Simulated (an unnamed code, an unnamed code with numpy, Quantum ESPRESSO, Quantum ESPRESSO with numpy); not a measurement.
**BN: band edges in two programs**

How far can the band-edge numbers of BN be trusted? Compute them twice, with different programs.

Program: Quantum ESPRESSO 7.5 and the unnamed code. Level of theory: DFT LDA, scalar-relativistic, plane waves, GBRV ultrasoft pseudopotentials, in the first sound run; inputs show where later runs differ. Results are calculated unless marked as measured.

This is a report of a sequence of runs, with most program output left out.

**1. The starting structure**

The structure is orthorhombic, space group Fmm2 (No. 42). Conventional cell: a = 2.493 Å, b = 6.516 Å, c = 4.311 Å, α = 90.00°, β = 90.00°, γ = 90.00°. Nearest to B lie 3 N at 1.44 Å. Nearest to N lie 3 B at 1.44 Å. Farther neighbours and most contacts between anions are not listed.

**2. Ground state, Quantum ESPRESSO**

The self-consistent density of the unstrained cell, on which its band runs build.

scf.in

```
&control
   calculation = 'scf'
   prefix = 'x'
   outdir = './tmp'
   pseudo_dir = './pseudo'
   tprnfor = .true.
   tstress = .true.
/
&system
   ibrav = 0
   nat = 2
   ntyp = 2
   ecutwfc = 45.0
   ecutrho = 270.0
   occupations = 'fixed'
   nbnd = 6
/
&electrons
   conv_thr = 1.0d-12
   mixing_beta = 0.7
   electron_maxstep = 100
/
ATOMIC_SPECIES
 B      10.8100  B.upf
 N      14.0070  N.upf
CELL_PARAMETERS angstrom
     0.000000000    3.257937797    2.155669083
     1.246631954    0.000000000    2.155669083
     1.246631954    3.257937797    0.000000000
ATOMIC_POSITIONS crystal
 B      0.000133308   0.000133308   0.999866692
 N      0.666566692   0.666566692   0.333433308
K_POINTS automatic
 10 10 10 0 0 0
```

Started as:

```bash
> OMP_NUM_THREADS=1 mpirun -n 4 pw.x -nk 4 -in scf.in > scf.out
```

Numbers from this step:

```
free energy                  : -363.7328 eV
energy per atom              : -181.8664 eV
volume per atom              : 8.755 Å³
pressure                     : 0.07767 GPa
gap on the ground-state mesh : 3.326 eV
```

At this level the gap is 3.33 eV on the k-mesh of the self-consistent run, which can miss the band edges.

**3. Bands over the whole zone, Quantum ESPRESSO**

Transport needs the bands over the whole zone. They are solved at fixed density on 12×12×12 points, with empty bands.

nscf.in

```
&control
  verbosity = 'high'
   calculation = 'nscf'
   prefix = 'x'
   outdir = './tmp'
   pseudo_dir = './pseudo'
/
&system
  nbnd = 12
   ibrav = 0
   nat = 2
   ntyp = 2
   ecutwfc = 45.0
   ecutrho = 270.0
   occupations = 'fixed'
/
&electrons
  diago_full_acc = .true.
  diago_thr_init = 1.0d-9
   conv_thr = 1.0d-12
   mixing_beta = 0.7
   electron_maxstep = 100
/
ATOMIC_SPECIES
 B      10.8100  B.upf
 N      14.0070  N.upf
CELL_PARAMETERS angstrom
     0.000000000    3.257937797    2.155669083
     1.246631954    0.000000000    2.155669083
     1.246631954    3.257937797    0.000000000
ATOMIC_POSITIONS crystal
 B      0.000133308   0.000133308   0.999866692
 N      0.666566692   0.666566692   0.333433308
K_POINTS automatic
 12 12 12 0 0 0
```

Started as:

```bash
> OMP_NUM_THREADS=1 mpirun -n 4 pw.x -nk 4 -in nscf.in > nscf.out
```

This step gave:

* gap on the band mesh: 3.342 eV

**4. Effective masses, Quantum ESPRESSO**

Central differences along 13 directions give the curvature at each extremum. Two step lengths are used, which the caption names.

bands.in, as its differences from nscf.in of step 3:

```diff
@@ -2,3 +2,3 @@
   verbosity = 'high'
-   calculation = 'nscf'
+   calculation = 'bands'
    prefix = 'x'
@@ -33,3 +33,12 @@
  N      0.666566692   0.666566692   0.333433308
-K_POINTS automatic
- 12 12 12 0 0 0
+K_POINTS crystal
+ 159
+   0.000000000 -0.500000000 -0.500000000 1
+   0.000000000 -0.492063694 -0.492063694 1
+   0.020740676 -0.500000000 -0.479259324 1
+   0.013723416 -0.486276584 -0.500000000 1
+   0.014665873 -0.494388185 -0.479722312 1
+  -0.014665873 -0.494388185 -0.509054057 1
+   0.009703920 -0.484684264 -0.494388185 1
+  -0.009703920 -0.504092105 -0.494388185 1
+      [... 151 more points cut here ...]
```

Started as:

```bash
> OMP_NUM_THREADS=1 mpirun -n 4 pw.x -nk 4 -in bands.in > bands.out
```

This step gave:

| Quantity | Value |
| --- | --- |
| gap | 3.221 eV |
| least direct gap at the extrema | 4.998 eV |

Principal masses from central differences at 0.008 and 0.03 1/Å; none where several bands meet, where no mass tensor could be fitted or where the gap at the point is too small for a parabola; 0.04 and 0.08 1/Å away from Γ, extrapolated to zero step, since the plane-wave count jumps with k; further search points (duplicates, points on the flank of a listed extremum, points without a mass tensor) are left out. Band extrema:

```tsv
band	point	k1	k2	k3	valleys in the zone	degeneracy	E - E_VBM (eV)	direct gap there (eV)	m1 (m_e)	m2 (m_e)	m3 (m_e)	DOS mass of one valley (m_e)	conductivity mass (m_e)	non-parabolicity (1/eV)
conduction	T	0	-0.5	-0.5	1	1	3.221	5.139	0.21	0.739	2.28	0.708	0.458	-
valence	(-0.5,-0.63,-0.13)	0.4994	0.3657	-0.1349	2	1	0	4.998	0.649	0.786	1.83	0.977	0.893	-
```

Cartesian directions of the cell. Directional masses, by row:

```tsv
band	point	branch from the edge	offset from the edge (eV)	m along 100 (m_e)	m along 010 (m_e)	m along 001 (m_e)	m along 110 (m_e)	m along 101 (m_e)	m along 011 (m_e)	m along 111 (m_e)
conduction	T	1	0	2.28	0.739	0.21	1.12	0.385	0.327	0.458
valence	(-0.5,-0.63,-0.13)	1	0	0.786	1.83	0.649	1.1	0.711	0.958	0.894
```

The refined gap is 3.221 eV, 104 meV under the value on the ground-state mesh, which misses an extremum.

**5. Transport from the interpolated bands, Quantum ESPRESSO**

The bands are interpolated by star functions and summed on a fine mesh. With rigid bands and one relaxation time τ, the Seebeck coefficient is free of τ and the conductivities scale with it.

This step: DFT LDA, scalar-relativistic, plane waves, GBRV ultrasoft pseudopotentials (Quantum ESPRESSO with numpy post-processing).

This step gave:

```yaml
hole_density_of_states_mass_at_300_k: 1.36 m_e, all valleys
electron_density_of_states_mass_at_300_k: 0.698 m_e, all valleys; rough where light
gap_used: 3.221 eV
```

Mean of the diagonal. Table of Seebeck coefficient by n-type doping:

```tsv
n-type doping (cm^-3)	300 K (μV/K)	600 K (μV/K)	900 K (μV/K)
1.0e17	-	-737	-791
1.0e18	-	-538	-593
3.0e18	-	-444	-498
1.0e19	-	-342	-396
3.0e19	-	-251	-303
1.0e20	-	-159	-206
3.0e20	-48.5	-92.2	-129
1.0e21	-21.7	-43.8	-68.7
```

Mean of the diagonal. Seebeck coefficient against p-type doping:

```tsv
p-type doping (cm^-3)	300 K (μV/K)	600 K (μV/K)	900 K (μV/K)
1.0e17	761	858	920
1.0e18	563	659	721
3.0e18	469	565	627
1.0e19	366	461	523
3.0e19	274	368	429
1.0e20	180	268	328
3.0e20	108	184	240
1.0e21	55.9	110	156
```

Settings: bands on 12×12×12 points, 1687 star functions (5 a point), sums on 77×77×77; no shift of the gap.

**6. Deformation potentials, Quantum ESPRESSO**

Levels of different cells share no zero. Differences between bands need none; single edges are taken against the potential at the nuclei.

Numbers from this step:

```
modulus for uniform scaling (Voigt)     : 255.6 GPa
conduction volume potential             : 3.586 eV, from the electrostatic potential at the nuclei
valence volume potential                : 3.474 eV, from the electrostatic potential at the nuclei
longitudinal constants                  : 912.4, 30.4, 918.4 GPa, along x, y and z of the run's Cartesian frame, ions relaxed
effective acoustic potentials           : 5.93, 5.09 eV, electrons and holes, as the scattering model takes them: the volume part, with a shear part where a uniaxial potential or b and d were obtained; below cubic symmetry the r.m.s. over the strain directions that were run, each counted once
bulk modulus                            : 28.8 GPa
volume deformation potential of the gap : 0.111 eV, dE_gap/dlnV
```

Central differences at +-0.01; hydro per unit volume strain; mean over a degenerate set; potential at the nuclei: smooth potential under a Gaussian of 0.2 Å, mean over atoms; neither reference gives absolute potentials. Deformation, by row:

```tsv
strain	band	point	kx (Å⁻¹)	ky (Å⁻¹)	kz (Å⁻¹)	dE/d(strain), from the electrostatic potential at the nuclei (eV)	the same from the deepest semicore band (eV)	lowest branch less the mean (eV)	highest branch less the mean (eV)
hydro	conduction	T	0	-0.964	-1.457	3.586	-	-	-
hydro	valence	(-0.5,-0.63,-0.13)	-0.677	0.001	1.457	3.474	-	-	-
xx	conduction	T	0	-0.964	-1.457	8.933	-	-	-
xx	valence	(-0.5,-0.63,-0.13)	-0.677	0.001	1.457	6.674	-	-	-
yy	conduction	T	0	-0.964	-1.457	4.392	-	-	-
yy	valence	(-0.5,-0.63,-0.13)	-0.677	0.001	1.457	-1.75	-	-	-
zz	conduction	T	0	-0.964	-1.457	-2.551	-	-	-
zz	valence	(-0.5,-0.63,-0.13)	-0.677	0.001	1.457	5.494	-	-	-
```

One per cent more volume, by uniform scaling, moves the gap of 3.22 eV by +1 meV.

**7. Bands over the whole zone, the unnamed code**

This step: DFT LDA, scalar-relativistic, plane waves, PAW (unnamed code).

input.yaml

```yaml
crystal:
  lattice:
    - [0.0, 3.257937797, 2.155669083]
    - [1.246631954, 0.0, 2.155669083]
    - [1.246631954, 3.257937797, 0.0]
  atoms:
    - { symbol: B, position: [0.000133308, 0.000133308, 0.999866692] }
    - { symbol: "N", position: [0.666566692, 0.666566692, 0.333433308] }
kpoints:
  mp_grid: { grid: [10, 10, 10] }
  band_path:
    path:
      - [[0.0, 0.0, 0.0], [0.5, 0.0, 0.5], [1.0, 0.5, 0.5], [0.5, 0.5, 0.0], [0.0, 0.0, 0.0], [0.0, 0.37021307, 0.37021307]]
      - [[1.0, 0.62978693, 0.62978693], [1.0, 0.5, 0.5]]
      - [[0.5, 0.0, 0.5], [0.5, 0.29700466, 0.79700466]]
      - [[0.5, 0.70299534, 0.20299534], [0.5, 0.5, 0.0]]
    npoints: 8
hamiltonian:
  xc: lda
scf:
  occupations: { method: gaussian, width: 0.01 }
  n_extra_bands: 8
output:
  eigenvalues: true
  boltztrap: { nscf_kmesh: [12, 12, 12] }
checkpoint:
  read: start.run
  write: ck
  compress: false
  write_wavefunctions: false
  write_every: 100000
```

Started as:

```bash
> dft run input.yaml --threads 4 --pin off --max-ram 9216MiB --backend cpu --events-out ev --progress --plain --runs-dir out
```

It took 2.4 s on 4 threads; peak memory 0.34 GiB; 8 s of CPU time.

This step gave:

| Quantity | Value |
| --- | --- |
| free energy | -526.3432 eV |
| energy per atom | -263.1716 eV |
| gap on the ground-state mesh | 3.336 eV |
| direct gap on the ground-state mesh | 4.550 eV |

Electronic bands along the path, in eV, zero at the Fermi level of the run; v1 is the highest filled band, c1 the lowest empty one:

```tsv
point	v2	v1	c1	c2
Γ	-3.15	-3.14	3.21	9.77
halfway	-3.17	-3.14	5.73	9.79
Y	-3.19	-3.13	8.39	9.70
halfway	-6.66	-4.86	6.39	8.83
T	-6.06	-3.48	1.67	8.22
halfway	-6.03	-2.80	2.75	8.19
Z	-5.99	-2.04	4.33	7.76
halfway	-4.79	-4.48	5.05	8.19
Γ	-3.15	-3.14	3.21	9.77
halfway	-6.16	-3.69	5.80	6.25
Σ0	-8.51	-2.50	2.16	10.62
jump to U0	-8.51	-2.50	2.16	10.62
halfway	-6.93	-3.21	1.83	9.51
T	-6.06	-3.48	1.67	8.22
jump to Y	-3.19	-3.13	8.39	9.70
halfway	-6.55	-5.36	6.98	10.15
C0	-8.68	-2.36	3.37	11.16
jump to A0	-8.68	-2.36	3.37	11.16
halfway	-7.77	-1.66	3.81	9.85
Z	-5.99	-2.04	4.33	7.76
```

On this path the gap is indirect, 3.24 eV, with the valence top between A0 and Z and the conduction bottom at T. The least direct gap is 4.42 eV.

**8. Effective masses, the unnamed code**

input.yaml, the sections that differ from step 7:

```yaml
kpoints:
  mp_grid: { grid: [10, 10, 10] }
output:
  eigenvalues: true
  eigenstates:
    kpoints:
      - [0.0, -0.5, -0.5]
      - [0.0, -0.498412739, -0.498412739]
      - [0.004148135, -0.5, -0.495851865]
      - [0.002744683, -0.497255317, -0.5]
      - [0.002933175, -0.498877637, -0.495944462]
      - [-0.002933175, -0.498877637, -0.501810811]
      - [0.001940784, -0.496936853, -0.498877637]
      - [-0.001940784, -0.500818421, -0.498877637]
      [... 151 more points cut here ...]
# crystal, hamiltonian, scf, checkpoint: as in step 7
```

Wall time 1.7 s (4 threads); peak memory 0.34 GiB.

Numbers from this step:

| Property | Result |
| --- | --- |
| gap | 3.231 eV |
| least direct gap at the extrema | 4.995 eV |

Principal masses from central differences at 0.008 and 0.03 1/Å; none where several bands meet, where no mass tensor could be fitted or where the gap at the point is too small for a parabola; further search points (duplicates, points on the flank of a listed extremum, points without a mass tensor) are left out. Band extrema:

```tsv
band	point	k1	k2	k3	valleys in the zone	degeneracy	E - E_VBM (eV)	direct gap there (eV)	m1 (m_e)	m2 (m_e)	m3 (m_e)	DOS mass of one valley (m_e)	conductivity mass (m_e)	non-parabolicity (1/eV)
conduction	T	0	-0.5	-0.5	1	1	3.231	5.146	0.211	0.742	2.31	0.712	0.46	-
valence	(0.5,0.37,-0.14)	0.4994	0.3656	-0.135	2	1	0	4.995	0.661	0.794	1.88	0.995	0.908	-
```

Cartesian directions of the cell. Directional masses, by row:

```tsv
band	point	branch from the edge	offset from the edge (eV)	m along 100 (m_e)	m along 010 (m_e)	m along 001 (m_e)	m along 110 (m_e)	m along 101 (m_e)	m along 011 (m_e)	m along 111 (m_e)
conduction	T	1	0	2.31	0.742	0.211	1.12	0.386	0.328	0.46
valence	(0.5,0.37,-0.14)	1	0	0.791	1.87	0.663	1.13	0.722	0.977	0.909
```

The refined gap is 3.231 eV, 105 meV under the value on the ground-state mesh, which misses an extremum.

**9. Transport from the interpolated bands, the unnamed code**

This step: DFT LDA, scalar-relativistic, plane waves, PAW (unnamed code with numpy post-processing).

This step gave:

| Quantity | Value |
| --- | --- |
| hole density-of-states mass at 300 K | 1.35 m_e, all valleys |
| electron density-of-states mass at 300 K | 0.7 m_e, all valleys; rough where light |
| gap used | 3.231 eV |

Mean of the diagonal. Seebeck coefficient against n-type doping:

```tsv
n-type doping (cm^-3)	300 K (μV/K)	600 K (μV/K)	900 K (μV/K)
1.0e17	-	-737	-792
1.0e18	-	-539	-594
3.0e18	-	-445	-499
1.0e19	-	-342	-396
3.0e19	-	-252	-304
1.0e20	-	-160	-207
3.0e20	-48.9	-92.7	-130
1.0e21	-21.9	-44.1	-69.4
```

Mean of the diagonal. The Seebeck coefficient by p-type doping:

```tsv
p-type doping (cm^-3)	300 K (μV/K)	600 K (μV/K)	900 K (μV/K)
1.0e17	761	858	920
1.0e18	563	659	721
3.0e18	469	565	627
1.0e19	366	461	523
3.0e19	274	368	429
1.0e20	180	268	328
3.0e20	108	184	240
1.0e21	56.1	110	156
```

Settings: bands on 12×12×12 points, 1687 star functions (5 a point), sums on 77×77×77; no shift of the gap.

The thermal density-of-states mass of electrons, 0.7 mₑ, agrees with 0.71 mₑ from the curvature and the valley count.

**10. Deformation potentials, the unnamed code**

Numbers from this step:

- modulus for uniform scaling (Voigt): 253.3 GPa
- conduction volume potential: 3.185 eV, from the electrostatic potential at the nuclei
- valence volume potential: 3.11 eV, from the electrostatic potential at the nuclei
- longitudinal constants: 907.6, 30.9, 914.1 GPa, along x, y and z of the run's Cartesian frame, ions relaxed
- effective acoustic potentials: 5.69, 4.63 eV, electrons and holes, as the scattering model takes them: the volume part, with a shear part where a uniaxial potential or b and d were obtained; below cubic symmetry the r.m.s. over the strain directions that were run, each counted once
- bulk modulus: 29.1 GPa
- volume deformation potential of the gap: 0.076 eV, dE_gap/dlnV

Central differences at +-0.005; hydro per unit volume strain; mean over a degenerate set; potential at the nuclei: smooth potential under a Gaussian of 0.2 Å, mean over atoms; neither reference gives absolute potentials. Deformation, by row:

```tsv
strain	band	point	kx (Å⁻¹)	ky (Å⁻¹)	kz (Å⁻¹)	dE/d(strain), from the electrostatic potential at the nuclei (eV)	the same from the deepest semicore band (eV)	lowest branch less the mean (eV)	highest branch less the mean (eV)
hydro	conduction	T	0	-0.964	-1.457	3.185	-	-	-
hydro	valence	(0.5,0.37,-0.14)	-0.677	0.001	1.457	3.11	-	-	-
xx	conduction	T	0	-0.964	-1.457	8.271	-	-	-
xx	valence	(0.5,0.37,-0.14)	-0.677	0.001	1.457	6.105	-	-	-
yy	conduction	T	0	-0.964	-1.457	4.384	-	-	-
yy	valence	(0.5,0.37,-0.14)	-0.677	0.001	1.457	-1.694	-	-	-
zz	conduction	T	0	-0.964	-1.457	-3.103	-	-	-
zz	valence	(0.5,0.37,-0.14)	-0.677	0.001	1.457	4.922	-	-	-
```

One per cent more volume, by uniform scaling, moves the gap of 3.23 eV by +1 meV.

**11. Zone-centre phonons and dielectric response, the unnamed code**

Polar scattering is set by the two dielectric constants and the longitudinal optical modes, which linear response at the zone centre gives.

This step: DFT LDA, scalar-relativistic, plane waves, PAW (unnamed code).

input.yaml, the sections that differ from step 8:

```yaml
scf:
  occupations: { method: fixed }
output:
  eigenvalues: true
phonons:
  method: dfpt
  dielectric: true
  rigid_motions: translations
# crystal, kpoints, hamiltonian: as in step 8
# checkpoint: removed
```

Run time: 24 s. Hardware: 4 threads; peak memory 0.73 GiB; 87 s of CPU time.

This step gave:

```
VBM k         : -0.5, 0.4, -0.1000
CBM k         : 0, -0.5, -0.5
Γ frequencies : 0, 0, 0, 762.3, 1380, 1381 cm⁻¹ (negative: imaginary), no LO-TO term
point group   : mm2
```

ε∞:

```
4.91 0.00 0.00
0.00 2.76 0.00
0.00 0.00 4.94
```

ε₀ (ions relaxed, fixed cell):

```
6.67 0.00 0.00
0.00 3.19 0.00
0.00 0.00 6.70
```

Born charge (rows field, columns displacement) (e), principal values of the symmetric part by kind of site:

```tsv
atom	atoms with these values	low	middle	high	mean
B1	1	0.73	2.69	2.70	2.04
N2	1	-2.70	-2.69	-0.73	-2.04
```

In full for N2:

```
-2.70  0.00  0.00
 0.00 -0.73  0.00
 0.00  0.00 -2.69
```

The ions raise the dielectric constant from 4.21 to 5.52, as means over the axes. At Γ itself the modes leave out the LO-TO term; with it the longitudinal polar modes lie above their transverse partners.

**12. What came out**

```yaml
gap: 3.22 (Quantum ESPRESSO), 3.23 (unnamed code) eV
electron_conductivity_mass: 0.458 (Quantum ESPRESSO), 0.46 (unnamed code) mₑ
seebeck_p_type_1e19_cm_minus3_300_k: 366 (Quantum ESPRESSO), 366 (unnamed code) µV/K
volume_deformation_potential_of_the_gap: 0.111 (Quantum ESPRESSO), 0.076 (unnamed code) eV
bulk_modulus: 28.8 (Quantum ESPRESSO), 29.1 (unnamed code) GPa
```

In words: The gaps differ by 10 meV. Among the quantities of the table that exceed 0.2 in their units, and the masses, the largest relative difference is in the bulk modulus (1.0 %), and the median over these 4 is 0.4 %. The programs use different potentials, which explains part of the differences. Potentials of a single edge depend on each program's reference level, so only differences of edges are ranked here. The runs shown: CPU time 1.7 min in the unnamed code, on shared hosts. The structure was relaxed in Quantum ESPRESSO beforehand. The strained runs behind the potentials are not shown. Semilocal functionals usually give gaps that are too small, and light masses that are too light along with them.

[Launcher and loader lines and one remark on files are left out of these logs.]

[Logs are printed without paths, hosts, clocks, repeated set-up lines and the standing remarks that a program may print on its own settings, such as how far it seeks lower states.]

[Hosts, paths, dates, database ids (printed as entryN), source tags and the programs' standing remarks are cut or masked in the printed files.]
